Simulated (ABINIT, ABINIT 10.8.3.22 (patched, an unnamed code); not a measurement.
# CsBr (Pm-3m): G0W0 on several meshes in ABINIT

Wanted: mesh dependence and cost of G0W0 for CsBr (Pm-3m).

Main program and level: ABINIT 10.8.3.22 (patched build); PBE and many-body steps on it, plane waves.

The database entry behind the starting cell differs from later determinations by our own check (0.1 to 0.3 % short, probably kX units), so it need not match the best structure at ambient conditions.

## (1) The structure

Symmetry: Pm-3m, No. 221, cubic system. The conventional cell has a = 4.286 Å, b = 4.286 Å, c = 4.286 Å, α = 90.00°, β = 90.00°, γ = 90.00°. Nearest to Cs lie 8 Br at 3.71 Å. Nearest to Br lie 8 Cs at 3.71 Å. Farther neighbours and most contacts between anions are not listed.

Coordinates:

```cif
data_structure
_symmetry_space_group_name_H-M 'Pm-3m'
_symmetry_Int_Tables_number 221
_cell_length_a 4.2860
_cell_length_b 4.2860
_cell_length_c 4.2860
_cell_angle_alpha 90.000
_cell_angle_beta 90.000
_cell_angle_gamma 90.000
_cell_volume 78.73
loop_
_atom_site_label
_atom_site_type_symbol
_atom_site_symmetry_multiplicity
_atom_site_Wyckoff_symbol
_atom_site_fract_x
_atom_site_fract_y
_atom_site_fract_z
_atom_site_occupancy
Cs1 Cs 1 a 0.00000 0.00000 0.00000 1
Br1 Br 1 b 0.50000 0.50000 0.50000 1
```

The cell and positions come from the Crystallography Open Database and are kept as given unless a step says otherwise. Spin-orbit coupling is left out unless a step names it.

## (2) Empty states on the mesh, 2×2×2 mesh, 147 bands

This step: ABINIT 10.8.3.22 (patched build); DFT, PBE, plane waves, norm-conserving pseudopotentials.

The sums over transitions need many empty states on a uniform mesh; this step solves for them.

run.abi reads:

```
acell 3*1.0 Angstrom
rprim 
  4.286000000000 0.000000000000 0.000000000000
  0.000000000000 4.286000000000 0.000000000000
  0.000000000000 0.000000000000 4.286000000000
ntypat 2
znucl 55 35
natom 2
typat 1 2
xred 
  0.000000000000 0.000000000000 0.000000000000
  0.500000000000 0.500000000000 0.500000000000
pp_dirpath "pseudos"
pseudos "Cs.upf, Br.upf"
ecut 19
ngkpt 2 2 2
nshiftk 1
shiftk 0 0 0
kptopt 1
chksymbreak 0
iscf -2
irdden 1
istwfk *1
nband 147
nbdbuf 12
tolwfr 1e-09
nstep 60
prtvol 0
indata_prefix "in"
outdata_prefix "out"
tmpdata_prefix "tmp"
```

The run is started by

```
$ abinit run.abi > log
```

Numbers of over 12 decimals in the logs are rounded to 6 here.

The program printed:

```text
.Version 10.8.3.22 of ABINIT. v10.8.2 released Aug 2026.

 Symmetries : space group Pm -3 m (#221); Bravais cP (primitive cubic)
[... echo of the input left out ...]
== DATASET  1 ==================================================================
-   mpi_nproc: 1, omp_nthreads: -1 (-1 if OMP is not activated)

--- !DatasetInfo
iteration_state: {dtset: 1, }
dimensions: {natom: 2, nkpt: 4, mband: 147, nsppol: 1, nspinor: 1, nspden: 1, mpw: 2176, }
cutoff_energies: {ecut:  19.0, pawecutdg:  -1.0, }
[...]
2.62329    2.62522    2.62522    2.76256    2.76256    2.76256    2.77668    2.77668
   2.77668    2.77973    2.84814    2.84814    2.84814    2.85439    2.90296    2.90296
   2.90400    2.90687    2.90687
 prteigrs : prtvol=0 or 1, do not print more k-points.

== END DATASET(S) ==============================================================
================================================================================

 -outvars: echo values of variables after computation  --------
            nband         147
             nkpt           4
          spgroup         221
 [... the other variables as echoed above ...]

 Calculation completed.
```

Wall time 64 s (1 MPI rank of Arm Neoverse N1, shared host); peak memory 0.08 GiB.

This step gave:

```yaml
gap: 4.527 eV
k_of_the_valence_top: 0, 0, 0
k_of_the_conduction_bottom: 0, 0, 0
least_direct_gap: 4.527 eV
k_points_computed: 4
lowest_point_of_the_top_converged_band_above_the_valence_top: 69.2854 eV
```

On this mesh the gap is 4.527 eV.

The density comes from a self-consistent run that is not shown.

## (3) Screening, 2×2×2 mesh, 60 bands, screening to 114.3 eV

The RPA dielectric matrix is built and inverted for each q.

This step: RPA screening on PBE, plane waves, norm-conserving pseudopotentials.

run.abi: that of step 2 with these lines changed.

```diff
@@ -20,10 +20,11 @@
 chksymbreak 0
-iscf -2
-irdden 1
 istwfk *1
-nband 147
-nbdbuf 12
-tolwfr 1e-09
-nstep 60
-prtvol 0
+occopt 1
+irdwfk 1
+optdriver 3
+nband 60
+ecuteps 4.2
+inclvkb 2
+awtr 1
+symchi 1
 indata_prefix "in"
```

The run is started by

```
$ abinit run.abi > log
```

The program printed:

```text
.Version 10.8.3.22 of ABINIT. v10.8.2 released Aug 2026.

 Symmetries : space group Pm -3 m (#221); Bravais cP (primitive cubic)
[... echo of the input left out ...]
== DATASET  1 ==================================================================
-   mpi_nproc: 1, omp_nthreads: -1 (-1 if OMP is not activated)

--- !DatasetInfo
iteration_state: {dtset: 1, }
dimensions: {natom: 2, nkpt: 4, mband: 60, nsppol: 1, nspinor: 1, nspden: 1, mpw: 2176, }
cutoff_energies: {ecut:  19.0, pawecutdg:  -1.0, }
electrons: {nelect:   1.60000000E+01, charge:   0.00000000E+00, occopt:   1.00000000E+00, tsmear:   1.00000000E-02, }

 SCREENING: Calculation of the susceptibility and dielectric matrices

 Based on a program developped by R.W. Godby, V. Olevano, G. Onida, and L. Reining.
 Incorporated in ABINIT by V. Olevano, G.-M. Rignanese, and M. Torrent.
.Using double precision arithmetic ; gwpc =  8

[... cell and pseudopotentials left out ...]
--------------------------------------------------------------------------------

 ==== K-mesh for the wavefunctions ====
 Number of points in the irreducible wedge :     4
[... list of points left out ...]
 Together with 48 symmetry operations and time-reversal symmetry
 yields     8 points in the full Brillouin Zone.

 ==== Q-mesh for the screening function ====
 Number of points in the irreducible wedge :     4
[... list of points left out ...]
 Together with 48 symmetry operations and time-reversal symmetry
 yields     8 points in the full Brillouin Zone.

 setmesh: FFT mesh size selected  =    24x   24x   24
          total number of points  =        13824

 vcoul_init : cutoff-mode = AUXILIARY_FUNCTION
 q-points for optical limit:   1
     1)      0.000010    0.000020    0.000030

- screening: taking advantage of time-reversal symmetry
- Maximum band index for partially occupied states nbvw = 8
- Remaining bands to be divided among processors   nbcw = 52
- Number of bands treated by each node ~52

 Number of electrons calculated from density =   16.0000; Expected =   16.0000
 average of density, n =  0.030114
 r_s =    1.9940
 omega_plasma =   16.7394 [eV]

 calculating chi0 at frequencies [eV] :
  1    0.000000E+00    0.000000E+00
  2    0.000000E+00    1.673937E+01

--------------------------------------------------------------------------------
  q-point number  1        q = ( 0.000000, 0.000000, 0.000000) [r.l.u.]
--------------------------------------------------------------------------------
[... chi0 elements left out ...]
 For q-point:  0.000010 0.000020 0.000030
  dielectric constant =   3.3766
  dielectric constant without local fields =   3.9758

  Average fulfillment of the sum rule on Im[epsilon] for q-point    1 :     70.91  [%]
[... wings left out ...]
  q-point number  2        q = ( 0.500000, 0.000000, 0.000000) [r.l.u.]
--------------------------------------------------------------------------------
[... chi0 elements left out ...]
  Average fulfillment of the sum rule on Im[epsilon] for q-point    2 :     83.58  [%]

 [... 2 further q-points ...]
```

It took 9.3 s on 1 MPI rank; peak memory 0.12 GiB.

This step gave:

* ε∞ with local fields, on this mesh, along the program's q direction: 3.377
* the same without local fields: 3.976
* plasma frequency: 16.74 eV
* plane waves in the screening matrix: 203

Local fields lower ε∞ by 15 %. On a Γ-centred mesh this coarse the value itself is usually too large, while a short band sum pulls it down.

## (4) 2×2×2

The self-energy is evaluated for the states that the input lists, and the levels follow from it, in one-shot runs by the linearised quasiparticle equation.

This step: G0W0 on PBE, plane waves, norm-conserving pseudopotentials.

run.abi: that of step 3 with these lines changed.

```diff
@@ -23,8 +23,15 @@
 irdwfk 1
-optdriver 3
+optdriver 4
 nband 60
+gwcalctyp 0
+ecutsigx 19
+symsigma 1
+nkptgw 1
+kptgw 
+  0.0000000000 0.0000000000 0.0000000000
+bdgw 
+  6 11
 ecuteps 4.2
-inclvkb 2
-awtr 1
-symchi 1
+irdscr 1
+ppmodel 1
 indata_prefix "in"
```

The run is started by

```
$ abinit run.abi > log
```

The program printed:

```text
.Version 10.8.3.22 of ABINIT. v10.8.2 released Aug 2026.

 Symmetries : space group Pm -3 m (#221); Bravais cP (primitive cubic)
[... echo of the input left out ...]
== DATASET  1 ==================================================================
-   mpi_nproc: 1, omp_nthreads: -1 (-1 if OMP is not activated)

--- !DatasetInfo
iteration_state: {dtset: 1, }
dimensions: {natom: 2, nkpt: 4, mband: 60, nsppol: 1, nspinor: 1, nspden: 1, mpw: 2176, }
cutoff_energies: {ecut:  19.0, pawecutdg:  -1.0, }
electrons: {nelect:   1.60000000E+01, charge:   0.00000000E+00, occopt:   1.00000000E+00, tsmear:   1.00000000E-02, }

 SIGMA: Calculation of the GW corrections

 Based on a program developped by R.W. Godby, V. Olevano, G. Onida, and L. Reining.
 Incorporated in ABINIT by V. Olevano, G.-M. Rignanese, and M. Torrent.
.Using double precision arithmetic ; gwpc =  8

[... cell and pseudopotentials left out ...]
--------------------------------------------------------------------------------

 ==== K-mesh for the wavefunctions ====
 Number of points in the irreducible wedge :     4
[... list of points left out ...]
 Together with 48 symmetry operations and time-reversal symmetry
 yields     8 points in the full Brillouin Zone.

 ==== Q-mesh for screening function ====
 Number of points in the irreducible wedge :     4
[... list of points left out ...]
 Together with 48 symmetry operations and time-reversal symmetry
 yields     8 points in the full Brillouin Zone.

 vcoul_init : cutoff-mode = AUXILIARY_FUNCTION
 q-points for optical limit:   1
     1)      0.000010    0.000020    0.000030
 setmesh: FFT mesh size selected  =    32x   32x   32
          total number of points  =        32768

 Number of electrons calculated from density =   16.0000; Expected =   16.0000
 average of density, n =  0.030114
 r_s =    1.9940
 omega_plasma =   16.7394 [eV]

 === KS Band Gaps ===
  >>>> For spin  1
   Minimum direct gap =   4.5267 [eV], located at k-point      :   0.0000  0.0000  0.0000
   Fundamental gap    =   4.5267 [eV], Top of valence bands at :   0.0000  0.0000  0.0000
                                       Bottom of conduction at :   0.0000  0.0000  0.0000
 SIGMA fundamental parameters:
 PLASMON POLE MODEL  1
 number of plane-waves for SigmaX                 2103
 number of plane-waves for SigmaC and W            203
 number of plane-waves for wavefunctions          2103
 number of bands                                    60
 number of independent spin polarizations            1
 number of spinorial components                      1
 number of k-points in IBZ                           4
 number of q-points in IBZ                           4
 number of symmetry operations                      48
 number of k-points in BZ                            8
 number of q-points in BZ                            8
 number of frequencies for dSigma/dE                 9
 frequency step for dSigma/dE [eV]                0.25
 number of omega for Sigma on real axis              0
 max omega for Sigma on real axis  [eV]           0.00
 zcut for avoiding poles [eV]                     0.10

 EPSILON^-1 parameters (SCR file):
 dimension of the eps^-1 matrix on file            203
 dimension of the eps^-1 matrix used               203
 number of plane-waves for wavefunctions          2103
 number of bands                                    60
 number of q-points in IBZ                           4
 number of frequencies                               2
 number of real frequencies                          1
 number of imag frequencies                          1

 matrix elements of self-energy operator (all in [eV])

 Perturbative Calculation

--- !SelfEnergy_ee
iteration_state: {dtset: 1, }
kpoint     : [   0.000,    0.000,    0.000, ]
spin       : 1
KS_gap     :    4.527
QP_gap     :    6.265
Delta_QP_KS:    1.738
data: !SigmaeeData |
     Band     E0 <VxcDFT>   SigX SigC(E0)      Z dSigC/dE  Sig(E)    E-E0       E
        6   1.366 -12.789 -16.375   2.444   0.816  -0.225 -13.721  -0.932   0.433
        7   1.366 -12.789 -16.375   2.444   0.816  -0.225 -13.721  -0.932   0.433
        8   1.366 -12.789 -16.375   2.444   0.816  -0.225 -13.721  -0.932   0.433
        9   5.892  -7.224  -3.143  -3.134   0.851  -0.175  -6.418   0.806   6.699
       10   6.295  -7.280  -3.266  -2.999   0.845  -0.183  -6.421   0.858   7.153
       11   6.295  -7.280  -3.266  -2.999   0.845  -0.183  -6.421   0.858   7.153

== END DATASET(S) ==============================================================
================================================================================

 -outvars: echo values of variables after computation  --------
           etotal      0.0000000000E+00
            nband          60
             nkpt           4
          spgroup         221
 [... the other variables as echoed above ...]

 Calculation completed.
```

It took 8.2 s on 1 MPI rank; peak memory 0.13 GiB.

This step gave:

| Quantity | Value |
| --- | --- |
| G0W0 gap on the points computed | 6.266 eV |
| starting gap on the mesh | 4.527 eV |
| k of the valence top | 0, 0, 0 |
| k of the conduction bottom | 0, 0, 0 |
| Z at the valence top | 0.816 |
| Z at the conduction bottom | 0.851 |
| least direct G0W0 gap on the computed points | 6.266 eV |

The gap on the mesh goes from 4.53 eV to 6.27 eV, a correction of +1.74 eV.

## (5) Empty states on the mesh, 4×4×4 mesh, 66 bands

This step: DFT, PBE, plane waves, norm-conserving pseudopotentials.

run.abi: that of step 4 with these lines changed.

```diff
@@ -15,3 +15,3 @@
 ecut 19
-ngkpt 2 2 2
+ngkpt 4 4 4
 nshiftk 1
@@ -20,18 +20,10 @@
 chksymbreak 0
+iscf -2
+irdden 1
 istwfk *1
-occopt 1
-irdwfk 1
-optdriver 4
-nband 60
-gwcalctyp 0
-ecutsigx 19
-symsigma 1
-nkptgw 1
-kptgw 
-  0.0000000000 0.0000000000 0.0000000000
-bdgw 
-  6 11
-ecuteps 4.2
-irdscr 1
-ppmodel 1
+nband 66
+nbdbuf 6
+tolwfr 1e-09
+nstep 60
+prtvol 0
 indata_prefix "in"
```

The run is started by

```
$ abinit run.abi > log
```

The program printed:

```text
.Version 10.8.3.22 of ABINIT. v10.8.2 released Aug 2026.

 Symmetries : space group Pm -3 m (#221); Bravais cP (primitive cubic)
[... echo of the input left out ...]
== DATASET  1 ==================================================================
-   mpi_nproc: 1, omp_nthreads: -1 (-1 if OMP is not activated)

--- !DatasetInfo
iteration_state: {dtset: 1, }
dimensions: {natom: 2, nkpt: 10, mband: 66, nsppol: 1, nspinor: 1, nspden: 1, mpw: 2176, }
cutoff_energies: {ecut:  19.0, pawecutdg:  -1.0, }
[...]
1.33050    1.33050    1.33050    1.36919    1.39749    1.39749    1.39749    1.41366
   1.41366    1.41366    1.44145    1.44145    1.44145    1.44983    1.44983    1.52063
   1.52064    1.52073
 prteigrs : prtvol=0 or 1, do not print more k-points.

== END DATASET(S) ==============================================================
================================================================================

 -outvars: echo values of variables after computation  --------
            nband          66
             nkpt          10
          spgroup         221
 [... the other variables as echoed above ...]

 Calculation completed.
```

Elapsed: 48 s, on 1 MPI rank; peak memory 0.08 GiB.

Numbers from this step:

```yaml
gap: 4.527 eV
k_of_the_valence_top: 0, 0, 0
k_of_the_conduction_bottom: 0, 0, 0
least_direct_gap: 4.527 eV
k_points_computed: 10
lowest_point_of_the_top_converged_band_above_the_valence_top: 37.38 eV
```

On this mesh the gap is 4.527 eV.

[end of part 1 of 2]

[Paths, hosts, dates, memory and timing lines, banners, echoed tables and standing remarks are left out of the program output.]

[Logs are printed without paths, hosts, clocks, repeated set-up lines and the standing remarks that a program may print on its own settings, such as how far it seeks lower states.]

[Runs of the session that timed out or met a known fault of the program may be left out.]

[Hosts, paths, dates, database ids (printed as entryN), source tags and the programs' standing remarks are cut or masked in the printed files.]

[G0W0 gaps are taken among the corrected bands and points alone; a level outside them can change the order at an edge.]

[Where the unnamed code stands beside ABINIT at settings called matched, ABINIT's density can come from a denser mesh and the files from another edition; pairs whose starting gaps differed by over 0.03 eV were left out, so agreement reads better than it is.]
